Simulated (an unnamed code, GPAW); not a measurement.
# Energy-loss spectra of GeSe2 (model structure) at finite momentum

What would EELS show for GeSe2 (model structure) at finite q? The cell was made here by substitution or stacking, whether or not such a phase is known. The cell is first relaxed with the unnamed code.

Calculated with GPAW 26.7.0; DFT, RPBE, plane-wave PAW (GPAW data sets), scalar-relativistic, RPA, finite momentum transfer.

## Step 1: The starting structure

The cell holds 3 atoms: 2 Se and 1 Ge. Its edges and angles: a = 3.773 Å, b = 3.773 Å, c = 29.880 Å, α = 90.0°, β = 90.0°, γ = 90.0°. All S replaced by Se in a single layer of GeS2. Vacuum lies along c. The height across the vacuum is the one that the program set for its solve, not the one typed.

## Step 2: Relaxation

The structure was built or cut out here, so it is relaxed before any spectrum is computed.

This step: DFT, RPBE, plane-wave PAW, default files, scalar-relativistic, relaxation (unnamed code).

Input file input.yaml:

```yaml
crystal:
  lattice:
    - [3.77267815, 0.0, 0.0]
    - [0.0, 3.77267815, 0.0]
    - [0.0, 0.0, 18.80997154]
  atoms:
    - { symbol: Se, position: [0.0, 0.0, 0.58080497] }
    - { symbol: Se, position: [0.5, 0.5, 0.41919503] }
    - { symbol: Ge, position: [0.0, 0.5, 0.5] }
  periodic: [true, true, false]
kpoints:
  mp_grid: { grid: [6, 6, 1] }
scf:
  occupations: { method: fermi_dirac, width: 0.05 }
hamiltonian:
  xc: rpbe
output:
  forces: true
  stress: true
  write_density: true
  write_potential: true
  elf: true
  volumetric_format: npy
relax:
  f_tol: 0.02
  max_steps: 50
  cell: {}
```

On the command line:

```bash
$ dft run input.yaml --threads 1 --pin off --max-ram 4096MiB --backend cpu --events-out ev --progress --plain --runs-dir out
```

Numbers of over 12 decimals in the logs are rounded to 6 here.

The log of the run:

```text
[...]
--- Relaxed structure (3 steps of the walk, 3 accepted, 1 SCFs on fresh bases) ---
  F+E_penalty+E_count = -15251.73025689 eV   max|allowed force component| = 1.928e-4 eV/Å   (the final SCF, on the basis selected at the relaxed cell)
  cell:  # Å, volume = 423.8489 Å³
    - [3.766318, 0, 0]
    - [0, 3.766318, 0.0]
    - [0, 0.0, 29.879757]
  atoms:
    - { symbol: Se, position: [0, 0, 0.366093] }
    - { symbol: Se, position: [0.5, 0.5, 0.263430] }
    - { symbol: Ge, position: [0, 0.5, 0.314761] }
[key lines of the parts left out:]
SCF converged after 6 iterations
Free energy (F): -15251.730257 eV
Fermi energy:    -4.654195 eV
P = ½ c Tr σ = 0.0027 N/m
```

Elapsed: 35 s, on 1 thread of Arm Neoverse V2, shared host; peak memory 0.52 GiB.

With the open boundary the program solves in a cell lengthened to 29.9 Å along the normal; volumes below are of that cell.

Relaxation path:

| step | energy less that of the first step (eV) | largest force component (eV/Å) | volume (Å³) |
| --- | --- | --- | --- |
| 1 | 0.0000 | 0.1368 | 425.28 |
| 2 | -0.0010 | 0.0934 | 422.74 |
| 3 | -0.0018 | 0.0003 | 423.85 |
| 4* | -0.0018 | 0.0002 | 423.85 |

Relaxation steps marked * repeat the geometry before them on a plane-wave basis chosen anew for their cell, so energy and pressure can jump there.

Forces are held to the 8 operations that the run works with; a distortion that breaks them can't arise in this run.

| cell as run | before | after | change |
| --- | --- | --- | --- |
| a (Å) | 3.773 | 3.766 | -0.2 % |
| b (Å) | 3.773 | 3.766 | -0.2 % |

The atoms that moved most (Å, along periodic axes as changes of fractional coordinates times the final cell, across vacuum about the mean position):

| atom | dx | dy | dz | length |
| --- | --- | --- | --- | --- |
| Se2 | 0.000 | 0.000 | -0.014 | 0.014 |
| Se1 | 0.000 | 0.000 | 0.014 | 0.014 |

Final coordinates:

```xyz
3
Lattice="3.7663 0.0000 0.0000 0.0000 3.7663 0.0000 0.0000 0.0000 29.8798" Properties=species:S:1:pos:R:3
Se    0.0000    0.0000   10.9388
Se    1.8832    1.8832    7.8712
Ge    0.0000    1.8832    9.4050
```

The relaxation ends with a largest force component of 1.9e-4 eV/Å.

## Step 3: Ground state

First the ground state: is it a metal or has it a gap?

This step: DFT, RPBE, plane-wave PAW (GPAW data sets), scalar-relativistic, ground state (GPAW 26.7.0).

The cell differs from the one that the last finished run ended in (c 29.880 → 18.810 Å).

Input file gs.py:

```python
from ase import Atoms
from ase.dft.bandgap import bandgap
from gpaw import GPAW, PW, FermiDirac

atoms = Atoms(['Se', 'Se', 'Ge'],
              cell=[[3.766318010100, 0.000000000000, 0.000000000000],
                    [0.000000000000, 3.766318010100, 0.000000000000],
                    [0.000000000000, 0.000000000000, 18.809971540000]],
              scaled_positions=[[1.000000000000, 1.000000000000, 0.581540236700],
                                [0.500000000000, 0.500000000000, 0.418459763300],
                                [1.000000000000, 0.500000000000, 0.500000000000]],
              pbc=[True, True, False])
atoms.calc = GPAW(mode=PW(400), xc='RPBE', kpts={'size': (6, 6, 1), 'gamma': True},
                  occupations=FermiDirac(0.05), maxiter=150, txt='gs.txt')
print('energy (eV)', atoms.get_potential_energy())
print('Fermi level (eV)', atoms.calc.get_fermi_level())
print('valence electrons', atoms.calc.get_number_of_electrons())
print('gap (eV)', bandgap(atoms.calc, output=None)[0])
print('direct gap (eV)', bandgap(atoms.calc, direct=True, output=None)[0])
atoms.calc.write('gs.gpw')
```

On the command line:

```bash
$ OMP_NUM_THREADS=1 python gs.py
```

The log of the run:

```text
__  _  _
 | _ |_)|_||  |
 |__||  | ||/\| - 26.7.0

Versions:
  Python: 3.12.14
  ASE:    3.29.0
  Numpy:  2.5.5
  Scipy:  1.18.1
  Libxc:  7.0.0

Input parameters:
  mode=PW(ecut=400.0),
  kpts=MonkhorstPack(size=(6, 6, 1), gamma=True),
  maxiter=150,
  occupations=Occupations(name='fermi-dirac', width=0.05, fixmagmom=False),
  xc=XC(name='RPBE')

Diagonalizing LCAO Hamiltonian
Converting LCAO to pw mode
   .--------.
[...]
|         10 |         2.760 |     0.000 |
|         11 |         2.760 |     0.000 |

Gap: 0.573 eV
Transition (v -> c):
  (s=0, k=12, n=7, [0.50, 0.00, 0.00]) -> (s=0, k=0, n=8, [0.00, 0.00, 0.00])
Direct/indirect transitions are different
Direct gap: 0.819 eV
Transition at: (s=0, k=12, n=7, [0.50, 0.00, 0.00])
vacuum-level: 2.811  # V

--- standard output ---
energy (eV) -11.299212
Fermi level (eV) -1.850366
valence electrons 16.0
gap (eV) 0.573071
direct gap (eV) 0.818677
[key lines of the parts left out:]
Converged in 11 steps
Free energy:     -11.299313
dipole moment: (-26.067672, -13.847004, 0.000719)  # |e|*Ang
```

This step gave:

```
energy                 : -11.30 eV
Fermi energy           : -1.850 eV
gap on the k-mesh      : 0.5731 eV
direct gap on the mesh : 0.8187 eV
electrons              : 16
```

There is a gap, 0.57 eV on this mesh (points off the mesh can give less).

## Step 4: Bands for the response

At the fixed density, many empty bands are solved on the mesh of the response, since the spectrum sums over them.

This step: DFT, RPBE, plane-wave PAW (GPAW data sets), scalar-relativistic, bands at fixed density (GPAW 26.7.0).

Input file nscf.py:

```python
from ase.dft.bandgap import bandgap
from gpaw import GPAW, FermiDirac

calc = GPAW('gs.gpw').fixed_density(kpts={'size': (18, 18, 1), 'gamma': True}, nbands=56, convergence={'bands': 50},
                                    occupations=FermiDirac(0.001), txt='nscf.txt')
print('gap (eV)', bandgap(calc, output=None)[0])
print('direct gap (eV)', bandgap(calc, direct=True, output=None)[0])
print('top band over the Fermi level (eV)', min(calc.get_eigenvalues(kpt=k)[49] for k in range(len(calc.get_ibz_k_points()))) - calc.get_fermi_level())
calc.write('full.gpw', mode='all')
```

On the command line:

```bash
$ OMP_NUM_THREADS=1 python nscf.py
```

The log of the run:

```text
Diagonalizing LCAO Hamiltonian
Converting LCAO to pw mode
convergence criteria:
- Maximum integral of absolute [eigenst]ate change: 4e-08 eV^2 / valence electron
maximum number of iterations: 150

SCF iterations
|iter     |      energy | eigst |  dens |
|iter:   1||             | +3.67 |       |
|iter:   2||             | +2.32 |       |
|iter:   3||             | +1.26 |       |
[...]
|iter:  12||             | -6.41 |       |
|iter:  13||             | -6.94 |       |
|iter:  14||             | -7.44c|       |
SCF steps: 14
  __  _  _
 | _ |_)|_||  |
 |__||  | ||/\| - 26.7.0

Versions:
  Python: 3.12.14
  ASE:    3.29.0
  Numpy:  2.5.5
  Scipy:  1.18.1
  Libxc:  7.0.0

Input parameters:
  mode=PW(ecut=400.0),
  convergence={'bands': 50},
  gpts=array([18, 18, 90]),
  kpts=MonkhorstPack(size=(18, 18, 1), gamma=True),
  maxiter=150,
  nbands=56,
  occupations=Occupations(name='fermi-dirac', width=0.001, fixmagmom=False),
  parallel={},
  xc=XC(name='RPBE')

--- standard output ---
gap (eV) 0.573071
direct gap (eV) 0.818677
top band over the Fermi level (eV) 17.157334
```

## Step 5: Loss at finite momentum

The inverse dielectric function at finite momentum is what electrons and inelastic X-rays measure.

This step: DFT, RPBE, plane-wave PAW (GPAW data sets), scalar-relativistic, RPA, finite momentum transfer (GPAW 26.7.0).

Input file eels.py:

```python
import numpy as np
from gpaw.response.df import DielectricFunction

df = DielectricFunction('full.gpw', frequencies={'type': 'nonlinear', 'domega0': 0.03, 'omega2': 8},
                        ecut=30,
                        eta=0.1,
                        nbands=50,
                        truncation='2D',
                        txt='df.txt')
for i, q_c in enumerate([[0.0555555556, 0.0555555556, 0.0000000000], [0.1111111111, 0.1111111111, 0.0000000000], [0.2222222222, 0.2222222222, 0.0000000000], [0.3333333333, 0.3333333333, 0.0000000000], [0.5000000000, 0.5000000000, 0.0000000000]]):
    df.get_eels_spectrum(xc='RPA', q_c=np.array(q_c), filename=f'eels_{i}.csv')
```

On the command line:

```bash
$ OMP_NUM_THREADS=1 python eels.py
```

The log of the run:

```text
Using integrator: PointIntegrator
NonLinearFrequencyDescriptor(from 0.000 to 33.419 eV, 409 points)
Nonperiodic BCs:  [False False  True]
Using integrator: PointIntegrator
NonLinearFrequencyDescriptor(from 0.000 to 33.419 eV, 409 points)
Nonperiodic BCs:  [False False  True]

Calculating chi0 body with:
    Ground state adapter containing:
    Number of spins: 1
    Number of kpoints: 324
    Number of irreducible kpoints: 100
    Number of completely occupied states: 8
    Number of partially occupied states: 8

    Linear response parametrization:
    q_c: [0.0555555556, 0.0555555556, 0.0]
    Number of frequency points: 409
    Planewave cutoff: 30.0
    Number of bands: 50
    Number of planewaves: 105
    Broadening (eta): 0.1

Integrating chi0 body.

Symmetries of q_c:
    Direct symmetries (Uq -> q): 1
    Indirect symmetries (TUq -> q): 1
In total 2 allowed symmetries.

324 groups of equivalent kpoints. 0.0% reduction.

Integral kind: spectral function
```

Read-outs, printed or worked out from the files:

| Property | Result |
| --- | --- |
| centre of weight of the strongest loss peak in the window | 10.38 eV |

The loss function −Im 1/ε(q,E) has structure finer than the step of the table below, so its rows give means over 0.5 eV, whole bins alone (the curve runs from 0 to 17.1 eV). Peaks (eV: height): q = 0.13 Å⁻¹ 5.66: 0.687, 9.96: 1.10, 11.25: 1.06; q = 0.26 Å⁻¹ 11.63: 0.730, 13.00: 0.753; q = 0.52 Å⁻¹ 14.49: 0.526; q = 0.79 Å⁻¹ 14.87: 0.401.

The momentum lies along (0.71, 0.71, 0.00); shown as far as the bands summed reach, 17 eV; for a sheet the height is as the program scales it. Loss function −Im 1/ε(q,E) against energy loss; means over each step:

| energy loss (eV) | q = 0.13 Å⁻¹ | q = 0.26 Å⁻¹ | q = 0.52 Å⁻¹ | q = 0.79 Å⁻¹ | q = 1.18 Å⁻¹ |
| --- | --- | --- | --- | --- | --- |
| 0.5 | 0.00411 | 0.00149 | 5.3e-4 | 3.1e-4 | 1.6e-4 |
| 1.0 | 0.0410 | 0.00953 | 0.00156 | 8.1e-4 | 4.6e-4 |
| 1.5 | 0.0625 | 0.0341 | 0.00659 | 0.00256 | 8.1e-4 |
| 2.0 | 0.0233 | 0.0182 | 0.0188 | 0.00657 | 0.00128 |
| 2.5 | 0.0305 | 0.0186 | 0.0175 | 0.0137 | 0.00222 |
| 3.0 | 0.0402 | 0.0250 | 0.0180 | 0.0126 | 0.00481 |
| 3.5 | 0.114 | 0.0408 | 0.0206 | 0.0140 | 0.00608 |
| 4.0 | 0.266 | 0.0873 | 0.0306 | 0.0208 | 0.0108 |
| 4.5 | 0.291 | 0.136 | 0.0453 | 0.0277 | 0.0172 |
| 5.0 | 0.538 | 0.204 | 0.0729 | 0.0339 | 0.0262 |
| 5.5 | 0.634 | 0.290 | 0.113 | 0.0624 | 0.0403 |
| 6.0 | 0.531 | 0.303 | 0.147 | 0.0942 | 0.0509 |
| 6.5 | 0.548 | 0.311 | 0.188 | 0.110 | 0.0560 |
| 7.0 | 0.525 | 0.313 | 0.210 | 0.127 | 0.0588 |
| 7.5 | 0.590 | 0.315 | 0.184 | 0.147 | 0.0690 |
| 8.0 | 0.657 | 0.330 | 0.186 | 0.148 | 0.0647 |
| 8.5 | 0.902 | 0.440 | 0.237 | 0.138 | 0.0786 |
| 9.0 | 0.891 | 0.528 | 0.295 | 0.176 | 0.0875 |
| 9.5 | 0.969 | 0.522 | 0.288 | 0.195 | 0.0896 |
| 10.0 | 1.06 | 0.625 | 0.271 | 0.188 | 0.0945 |
| 10.5 | 0.880 | 0.635 | 0.365 | 0.191 | 0.111 |
| 11.0 | 0.937 | 0.666 | 0.355 | 0.213 | 0.123 |
| 11.5 | 0.922 | 0.715 | 0.366 | 0.250 | 0.145 |
| 12.0 | 0.766 | 0.663 | 0.395 | 0.260 | 0.147 |
| 12.5 | 0.778 | 0.633 | 0.364 | 0.240 | 0.144 |
| 13.0 | 0.744 | 0.720 | 0.388 | 0.254 | 0.148 |
| 13.5 | 0.542 | 0.657 | 0.426 | 0.282 | 0.154 |
| 14.0 | 0.492 | 0.613 | 0.466 | 0.313 | 0.186 |
| 14.5 | 0.444 | 0.545 | 0.517 | 0.363 | 0.204 |
| 15.0 | 0.434 | 0.513 | 0.494 | 0.382 | 0.198 |
| 15.5 | 0.394 | 0.496 | 0.414 | 0.329 | 0.188 |
| 16.0 | 0.343 | 0.436 | 0.385 | 0.304 | 0.189 |
| 16.5 | 0.305 | 0.391 | 0.394 | 0.320 | 0.216 |

## Step 6: A changed input

In this try the input is made faulty on purpose, to show what that does.

Input file eels.py:

```python
import numpy as np
from gpaw.response.df import DielectricFunction

df = DielectricFunction('full.gpw', frequencies={'type': 'nonlinear', 'domega0': 0.03, 'omega2': 8},
                        ecut=30,
                        eta=0.1,
                        nbands=50,
                        truncation='2D',
                        txt='df.txt')
for i, q_c in enumerate([[0.0137000000, 0.0000000000, 0.0000000000]]):
    df.get_eels_spectrum(xc='RPA', q_c=np.array(q_c), filename=f'eels_{i}.csv')
```

On the command line:

```bash
$ OMP_NUM_THREADS=1 python eels.py
```

The log of the run:

```text
Using integrator: PointIntegrator
NonLinearFrequencyDescriptor(from 0.000 to 33.419 eV, 409 points)
Nonperiodic BCs:  [False False  True]
Using integrator: PointIntegrator
NonLinearFrequencyDescriptor(from 0.000 to 33.419 eV, 409 points)
Nonperiodic BCs:  [False False  True]

Calculating chi0 body with:
    Ground state adapter containing:
    Number of spins: 1
    Number of kpoints: 324
    Number of irreducible kpoints: 100
    Number of completely occupied states: 8
    Number of partially occupied states: 8

    Linear response parametrization:
    q_c: [0.0137, 0.0, 0.0]
    Number of frequency points: 409
    Planewave cutoff: 30.0
    Number of bands: 50
    Number of planewaves: 105
    Broadening (eta): 0.1

Integrating chi0 body.

Symmetries of q_c:
    Direct symmetries (Uq -> q): 2
    Indirect symmetries (TUq -> q): 2
In total 4 allowed symmetries.

180 groups of equivalent kpoints. 44.444444% reduction.

Integral kind: spectral function

--- standard output ---
[traceback left out]
ValueError: Requested k-point is not on the grid. Please check that your q-points of interest are commensurate with the k-point grid.
```

The input was rejected at the start.

The program's message: “ValueError: Requested k-point is not on the grid. Please check that your q-points of interest are commensurate with the k-point grid.”

The fault put into the input: a momentum transfer that is no difference of mesh points.

The base run's input doesn't have this fault.

## Step 7: What came out

```json
{
  "centre of weight of the strongest loss peak in the window (loss at finite momentum, q = 0.13 per Å)": "10.4 eV"
}
```

In words: At q = 0.13 Å⁻¹ the loss function has distinct maxima near 8.6 eV, 10.0 eV, 11.3 eV and 12.8 eV. Heights and fine structure depend on the k-mesh and the broadening typed. The window ends at 17 eV, and stronger loss can lie above it. Excitons are missing, and the RPBE gap sets the onset of loss too low as a rule. Besides steps told in other documents, this task had 1 step that the program refused or didn't finish; those not told in a step above aren't shown.

[Machine, clock and banner lines and Python warnings are left out of the logs.]

[Logs are printed without paths, hosts, clocks, repeated set-up lines and the standing remarks that a program may print on its own settings, such as how far it seeks lower states.]

[Hosts, paths, dates, database ids (printed as entryN), source tags and the programs' standing remarks are cut or masked in the printed files.]
